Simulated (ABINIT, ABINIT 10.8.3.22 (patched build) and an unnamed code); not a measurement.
# RbBr (Fm-3m): one GW calculation in two programs

At matched settings, how closely do two programs agree for RbBr (Fm-3m)?

Calculated with ABINIT 10.8.3.22 (patched build) and the unnamed code; PBE and many-body steps on it, plane waves.

The database entry behind the starting cell differs from later determinations by our own check (about 0.5 % short), so it need not match the best structure at ambient conditions.

## (1) The starting structure

It takes space group Fm-3m (No. 225, cubic). The conventional cell has a = 6.854 Å, b = 6.854 Å, c = 6.854 Å, α = 90.00°, β = 90.00°, γ = 90.00°. Nearest to Rb lie 6 Br at 3.43 Å. Br has 6 Rb at 3.43 Å nearest. Farther neighbours and most contacts between anions are not listed.

The cell and positions come from the Crystallography Open Database and are kept as given unless a step says otherwise.

## (2) Empty states on the mesh, 4×4×4 mesh, 150 bands

This step: ABINIT 10.8.3.22 (patched build); DFT, PBE, plane waves, norm-conserving pseudopotentials.

The sums over transitions need many empty states on a uniform mesh; this step solves for them.

run.abi

```
acell 3*1.0 Angstrom
rprim 
  0.000000000000 3.427000000000 3.427000000000
  3.427000000000 0.000000000000 3.427000000000
  3.427000000000 3.427000000000 -0.000000000000
ntypat 2
znucl 37 35
natom 2
typat 1 2
xred 
  0.000000000000 0.000000000000 0.000000000000
  0.500000000000 0.500000000000 0.500000000000
pp_dirpath "pseudos"
pseudos "Rb.upf, Br.upf"
ecut 19
ngkpt 4 4 4
nshiftk 1
shiftk 0 0 0
kptopt 1
chksymbreak 0
iscf -2
irdden 1
istwfk *1
nband 150
nbdbuf 12
tolwfr 1e-09
nstep 60
prtvol 0
indata_prefix "in"
outdata_prefix "out"
tmpdata_prefix "tmp"
```

Command:

```sh
abinit run.abi > log
```

Numbers of over 12 decimals in the logs are rounded to 6 here.

The program printed:

```text
.Version 10.8.3.22 of ABINIT. v10.8.2 released Aug 2026.

 Symmetries : space group Fm -3 m (#225); Bravais cF (face-center cubic)
[... echo of the input left out ...]
== DATASET  1 ==================================================================
-   mpi_nproc: 1, omp_nthreads: -1 (-1 if OMP is not activated)

--- !DatasetInfo
iteration_state: {dtset: 1, }
dimensions: {natom: 2, nkpt: 8, mband: 150, nsppol: 1, nspinor: 1, nspden: 1, mpw: 2180, }
cutoff_energies: {ecut:  19.0, pawecutdg:  -1.0, }
[...]
2.66808    2.66808    2.67537    2.67537    2.67537    2.67807    2.67807    2.67807
   2.69474    2.69474    2.69812    2.69812    2.69812    2.75193    2.84100    2.84101
   2.84102    2.84934    2.88254    2.91492    2.91569    2.92434
 prteigrs : prtvol=0 or 1, do not print more k-points.

== END DATASET(S) ==============================================================
================================================================================

 -outvars: echo values of variables after computation  --------
            nband         150
             nkpt           8
          spgroup         225
 [... the other variables as echoed above ...]

 Calculation completed.
```

Run time: 69 s. Hardware: 1 MPI rank of Arm Neoverse V2, shared host; peak memory 0.1 GiB.

Numbers from this step:

| Item | Value |
| --- | --- |
| gap | 4.364 eV |
| k of the valence top | 0, 0, 0 |
| k of the conduction bottom | 0, 0, 0 |
| least direct gap | 4.364 eV |
| k points computed | 8 |
| lowest point of the top converged band, above the valence top | 74.3693 eV |

On this mesh the gap is 4.364 eV.

The density comes from a self-consistent run that is not shown.

## (3) Screening, 4×4×4 mesh, 61 bands, screening to 114.3 eV

The RPA dielectric matrix is built and inverted for each q.

This step: RPA screening on PBE, plane waves, norm-conserving pseudopotentials.

run.abi, as its differences from that of step 2:

```diff
@@ -20,10 +20,11 @@
 chksymbreak 0
-iscf -2
-irdden 1
 istwfk *1
-nband 150
-nbdbuf 12
-tolwfr 1e-09
-nstep 60
-prtvol 0
+occopt 1
+irdwfk 1
+optdriver 3
+nband 61
+ecuteps 4.2
+inclvkb 2
+awtr 1
+symchi 1
 indata_prefix "in"
```

Command:

```sh
abinit run.abi > log
```

The program printed:

```text
.Version 10.8.3.22 of ABINIT. v10.8.2 released Aug 2026.

 Symmetries : space group Fm -3 m (#225); Bravais cF (face-center cubic)
[... echo of the input left out ...]
== DATASET  1 ==================================================================
-   mpi_nproc: 1, omp_nthreads: -1 (-1 if OMP is not activated)

--- !DatasetInfo
iteration_state: {dtset: 1, }
dimensions: {natom: 2, nkpt: 8, mband: 61, nsppol: 1, nspinor: 1, nspden: 1, mpw: 2180, }
cutoff_energies: {ecut:  19.0, pawecutdg:  -1.0, }
electrons: {nelect:   1.60000000E+01, charge:   0.00000000E+00, occopt:   1.00000000E+00, tsmear:   1.00000000E-02, }

 SCREENING: Calculation of the susceptibility and dielectric matrices

 Based on a program developped by R.W. Godby, V. Olevano, G. Onida, and L. Reining.
 Incorporated in ABINIT by V. Olevano, G.-M. Rignanese, and M. Torrent.
.Using double precision arithmetic ; gwpc =  8

[... cell and pseudopotentials left out ...]
--------------------------------------------------------------------------------

 ==== K-mesh for the wavefunctions ====
 Number of points in the irreducible wedge :     8
[... list of points left out ...]
 Together with 48 symmetry operations and time-reversal symmetry
 yields    64 points in the full Brillouin Zone.

 ==== Q-mesh for the screening function ====
 Number of points in the irreducible wedge :     8
[... list of points left out ...]
 Together with 48 symmetry operations and time-reversal symmetry
 yields    64 points in the full Brillouin Zone.

 setmesh: FFT mesh size selected  =    27x   27x   27
          total number of points  =        19683

 vcoul_init : cutoff-mode = AUXILIARY_FUNCTION
 q-points for optical limit:   1
     1)      0.000010    0.000020    0.000030

- screening: taking advantage of time-reversal symmetry
- Maximum band index for partially occupied states nbvw = 8
- Remaining bands to be divided among processors   nbcw = 53
- Number of bands treated by each node ~53

 Number of electrons calculated from density =   16.0000; Expected =   16.0000
 average of density, n =  0.029454
 r_s =    2.0087
 omega_plasma =   16.5551 [eV]

 calculating chi0 at frequencies [eV] :
  1    0.000000E+00    0.000000E+00
  2    0.000000E+00    1.655507E+01

--------------------------------------------------------------------------------
  q-point number  1        q = ( 0.000000, 0.000000, 0.000000) [r.l.u.]
--------------------------------------------------------------------------------
[... chi0 elements left out ...]
 For q-point:  0.000010 0.000020 0.000030
  dielectric constant =   2.3578
  dielectric constant without local fields =   2.8343

  Average fulfillment of the sum rule on Im[epsilon] for q-point    1 :     69.84  [%]
[... wings left out ...]
  q-point number  2        q = ( 0.250000, 0.000000, 0.000000) [r.l.u.]
--------------------------------------------------------------------------------
[... chi0 elements left out ...]
  Average fulfillment of the sum rule on Im[epsilon] for q-point    2 :     86.40  [%]

 [... 6 further q-points ...]
```

Elapsed: 25 s, on 1 MPI rank; peak memory 0.23 GiB.

This step gave:

| Item | Value |
| --- | --- |
| ε∞ with local fields, on this mesh, along the program's q direction | 2.358 |
| the same without local fields | 2.834 |
| plasma frequency | 16.56 eV |
| plane waves in the screening matrix | 229 |

Local fields lower ε∞ by 17 %.

## (4) ABINIT, norm-conserving, Godby-Needs plasmon pole

The self-energy is evaluated for the states that the input lists, and the levels follow from it, in one-shot runs by the linearised quasiparticle equation.

This step: G0W0 on PBE, plane waves, norm-conserving pseudopotentials.

run.abi, as its differences from that of step 3:

```diff
@@ -23,8 +23,15 @@
 irdwfk 1
-optdriver 3
+optdriver 4
 nband 61
+gwcalctyp 0
+ecutsigx 19
+symsigma 1
+nkptgw 1
+kptgw 
+  0.0000000000 0.0000000000 0.0000000000
+bdgw 
+  6 12
 ecuteps 4.2
-inclvkb 2
-awtr 1
-symchi 1
+irdscr 1
+ppmodel 1
 indata_prefix "in"
```

Command:

```sh
abinit run.abi > log
```

The program printed:

```text
.Version 10.8.3.22 of ABINIT. v10.8.2 released Aug 2026.

 Symmetries : space group Fm -3 m (#225); Bravais cF (face-center cubic)
[... echo of the input left out ...]
== DATASET  1 ==================================================================
-   mpi_nproc: 1, omp_nthreads: -1 (-1 if OMP is not activated)

--- !DatasetInfo
iteration_state: {dtset: 1, }
dimensions: {natom: 2, nkpt: 8, mband: 61, nsppol: 1, nspinor: 1, nspden: 1, mpw: 2180, }
cutoff_energies: {ecut:  19.0, pawecutdg:  -1.0, }
electrons: {nelect:   1.60000000E+01, charge:   0.00000000E+00, occopt:   1.00000000E+00, tsmear:   1.00000000E-02, }

 SIGMA: Calculation of the GW corrections

 Based on a program developped by R.W. Godby, V. Olevano, G. Onida, and L. Reining.
 Incorporated in ABINIT by V. Olevano, G.-M. Rignanese, and M. Torrent.
.Using double precision arithmetic ; gwpc =  8

[... cell and pseudopotentials left out ...]
--------------------------------------------------------------------------------

 ==== K-mesh for the wavefunctions ====
 Number of points in the irreducible wedge :     8
[... list of points left out ...]
 Together with 48 symmetry operations and time-reversal symmetry
 yields    64 points in the full Brillouin Zone.

 ==== Q-mesh for screening function ====
 Number of points in the irreducible wedge :     8
[... list of points left out ...]
 Together with 48 symmetry operations and time-reversal symmetry
 yields    64 points in the full Brillouin Zone.

 vcoul_init : cutoff-mode = AUXILIARY_FUNCTION
 q-points for optical limit:   1
     1)      0.000010    0.000020    0.000030
 setmesh: FFT mesh size selected  =    36x   36x   36
          total number of points  =        46656

 Number of electrons calculated from density =   16.0000; Expected =   16.0000
 average of density, n =  0.029454
 r_s =    2.0087
 omega_plasma =   16.5551 [eV]

 === KS Band Gaps ===
  >>>> For spin  1
   Minimum direct gap =   4.3636 [eV], located at k-point      :   0.0000  0.0000  0.0000
   Fundamental gap    =   4.3636 [eV], Top of valence bands at :   0.0000  0.0000  0.0000
                                       Bottom of conduction at :   0.0000  0.0000  0.0000
 SIGMA fundamental parameters:
 PLASMON POLE MODEL  1
 number of plane-waves for SigmaX                 2109
 number of plane-waves for SigmaC and W            229
 number of plane-waves for wavefunctions          2109
 number of bands                                    61
 number of independent spin polarizations            1
 number of spinorial components                      1
 number of k-points in IBZ                           8
 number of q-points in IBZ                           8
 number of symmetry operations                      48
 number of k-points in BZ                           64
 number of q-points in BZ                           64
 number of frequencies for dSigma/dE                 9
 frequency step for dSigma/dE [eV]                0.25
 number of omega for Sigma on real axis              0
 max omega for Sigma on real axis  [eV]           0.00
 zcut for avoiding poles [eV]                     0.10

 EPSILON^-1 parameters (SCR file):
 dimension of the eps^-1 matrix on file            229
 dimension of the eps^-1 matrix used               229
 number of plane-waves for wavefunctions          2109
 number of bands                                    61
 number of q-points in IBZ                           8
 number of frequencies                               2
 number of real frequencies                          1
 number of imag frequencies                          1

 matrix elements of self-energy operator (all in [eV])

 Perturbative Calculation

--- !SelfEnergy_ee
iteration_state: {dtset: 1, }
kpoint     : [   0.000,    0.000,    0.000, ]
spin       : 1
KS_gap     :    4.364
QP_gap     :    6.547
Delta_QP_KS:    2.183
data: !SigmaeeData |
     Band     E0 <VxcDFT>   SigX SigC(E0)      Z dSigC/dE  Sig(E)    E-E0       E
        6  -1.042 -12.668 -16.491   2.057   0.817  -0.225 -14.110  -1.442  -2.484
        7  -1.042 -12.668 -16.491   2.057   0.817  -0.225 -14.110  -1.442  -2.484
        8  -1.042 -12.668 -16.491   2.057   0.817  -0.225 -14.110  -1.442  -2.484
        9   3.322  -6.375  -2.894  -2.629   0.870  -0.150  -5.634   0.741   4.063
       10   6.243  -7.381  -3.248  -2.645   0.866  -0.155  -6.094   1.287   7.530
       11   6.243  -7.381  -3.248  -2.645   0.866  -0.155  -6.094   1.287   7.530
       12   6.243  -7.381  -3.248  -2.645   0.866  -0.155  -6.094   1.287   7.530

== END DATASET(S) ==============================================================
================================================================================

 -outvars: echo values of variables after computation  --------
           etotal      0.0000000000E+00
            nband          61
             nkpt           8
          spgroup         225
 [... the other variables as echoed above ...]

 Calculation completed.
```

It took 8.9 s on 1 MPI rank; peak memory 0.26 GiB.

This step gave:

| Property | Result |
| --- | --- |
| G0W0 gap on the points computed | 6.547 eV |
| starting gap on the mesh | 4.364 eV |
| k of the valence top | 0, 0, 0 |
| k of the conduction bottom | 0, 0, 0 |
| Z at the valence top | 0.817 |
| Z at the conduction bottom | 0.87 |
| least direct G0W0 gap on the computed points | 6.547 eV |

The gap on the mesh goes from 4.36 eV to 6.55 eV, a correction of +2.18 eV.

## (5) Screening, 4×4×4 mesh, 61 bands, screening to 114.3 eV

This step: RPA screening on PBE, plane waves, norm-conserving pseudopotentials.

run.abi, as its differences from that of step 4:

```diff
@@ -23,15 +23,14 @@
 irdwfk 1
-optdriver 4
+optdriver 3
 nband 61
-gwcalctyp 0
-ecutsigx 19
-symsigma 1
-nkptgw 1
-kptgw 
-  0.0000000000 0.0000000000 0.0000000000
-bdgw 
-  6 12
 ecuteps 4.2
-irdscr 1
-ppmodel 1
+inclvkb 2
+awtr 1
+symchi 1
+gwcalctyp 2
+nfreqre 16
+freqremax 40 eV
+nfreqim 8
+spmeth 1
+nomegasf 120
 indata_prefix "in"
```

Command:

```sh
abinit run.abi > log
```

The program printed:

```text
.Version 10.8.3.22 of ABINIT. v10.8.2 released Aug 2026.

 Symmetries : space group Fm -3 m (#225); Bravais cF (face-center cubic)
[... echo of the input left out ...]
== DATASET  1 ==================================================================
-   mpi_nproc: 1, omp_nthreads: -1 (-1 if OMP is not activated)

--- !DatasetInfo
iteration_state: {dtset: 1, }
dimensions: {natom: 2, nkpt: 8, mband: 61, nsppol: 1, nspinor: 1, nspden: 1, mpw: 2180, }
cutoff_energies: {ecut:  19.0, pawecutdg:  -1.0, }
electrons: {nelect:   1.60000000E+01, charge:   0.00000000E+00, occopt:   1.00000000E+00, tsmear:   1.00000000E-02, }

 SCREENING: Calculation of the susceptibility and dielectric matrices

 Based on a program developped by R.W. Godby, V. Olevano, G. Onida, and L. Reining.
 Incorporated in ABINIT by V. Olevano, G.-M. Rignanese, and M. Torrent.
.Using double precision arithmetic ; gwpc =  8

[... cell and pseudopotentials left out ...]
--------------------------------------------------------------------------------

 ==== K-mesh for the wavefunctions ====
 Number of points in the irreducible wedge :     8
[... list of points left out ...]
 Together with 48 symmetry operations and time-reversal symmetry
 yields    64 points in the full Brillouin Zone.

 ==== Q-mesh for the screening function ====
 Number of points in the irreducible wedge :     8
[... list of points left out ...]
 Together with 48 symmetry operations and time-reversal symmetry
 yields    64 points in the full Brillouin Zone.

 setmesh: FFT mesh size selected  =    27x   27x   27
          total number of points  =        19683

 vcoul_init : cutoff-mode = AUXILIARY_FUNCTION
 q-points for optical limit:   1
     1)      0.000010    0.000020    0.000030

- screening: taking advantage of time-reversal symmetry
- Maximum band index for partially occupied states nbvw = 8
- Remaining bands to be divided among processors   nbcw = 53
- Number of bands treated by each node ~53

 Number of electrons calculated from density =   16.0000; Expected =   16.0000
 average of density, n =  0.029454
 r_s =    2.0087
 omega_plasma =   16.5551 [eV]

 calculating chi0 at frequencies [eV] :
  1    0.000000E+00    0.000000E+00
  2    2.666667E+00    0.000000E+00
  3    5.333333E+00    0.000000E+00
[...]
23    0.000000E+00    4.216289E+01
 24    0.000000E+00    5.936581E+01

--------------------------------------------------------------------------------
  q-point number  1        q = ( 0.000000, 0.000000, 0.000000) [r.l.u.]
--------------------------------------------------------------------------------
[... chi0 elements left out ...]
  [... further frequencies ...]

 No. of calculated frequencies >  15, stop printing
 For q-point:  0.000010 0.000020 0.000030
  dielectric constant =   2.3595
  dielectric constant without local fields =   2.8368

  Average fulfillment of the sum rule on Im[epsilon] for q-point    1 :     69.84  [%]
[... wings left out ...]
  q-point number  2        q = ( 0.250000, 0.000000, 0.000000) [r.l.u.]
--------------------------------------------------------------------------------
[... chi0 elements left out ...]
  [... further frequencies ...]

 No. of calculated frequencies >  15, stop printing
  Average fulfillment of the sum rule on Im[epsilon] for q-point    2 :     86.41  [%]

 [... 6 further q-points ...]
```

It took 52 s on 1 MPI rank; peak memory 0.35 GiB.

Numbers from this step:

```
ε∞ with local fields, on this mesh, along the program's q direction : 2.360
the same without local fields                                       : 2.837
plasma frequency                                                    : 16.56 eV
plane waves in the screening matrix                                 : 229
```

(Continued in part 2 of 2.)

[Paths, hosts, dates, memory and timing lines, banners, echoed tables and standing remarks are left out of the program output.]

[Logs are printed without paths, hosts, clocks, repeated set-up lines and the standing remarks that a program may print on its own settings, such as how far it seeks lower states.]

[Runs of the session that timed out or met a known fault of the program may be left out.]

[Hosts, paths, dates, database ids (printed as entryN), source tags and the programs' standing remarks are cut or masked in the printed files.]

[G0W0 gaps are taken among the corrected bands and points alone; a level outside them can change the order at an edge.]

[Where the unnamed code stands beside ABINIT at settings called matched, ABINIT's density can come from a denser mesh and the files from another edition; pairs whose starting gaps differed by over 0.03 eV were left out, so agreement reads better than it is.]
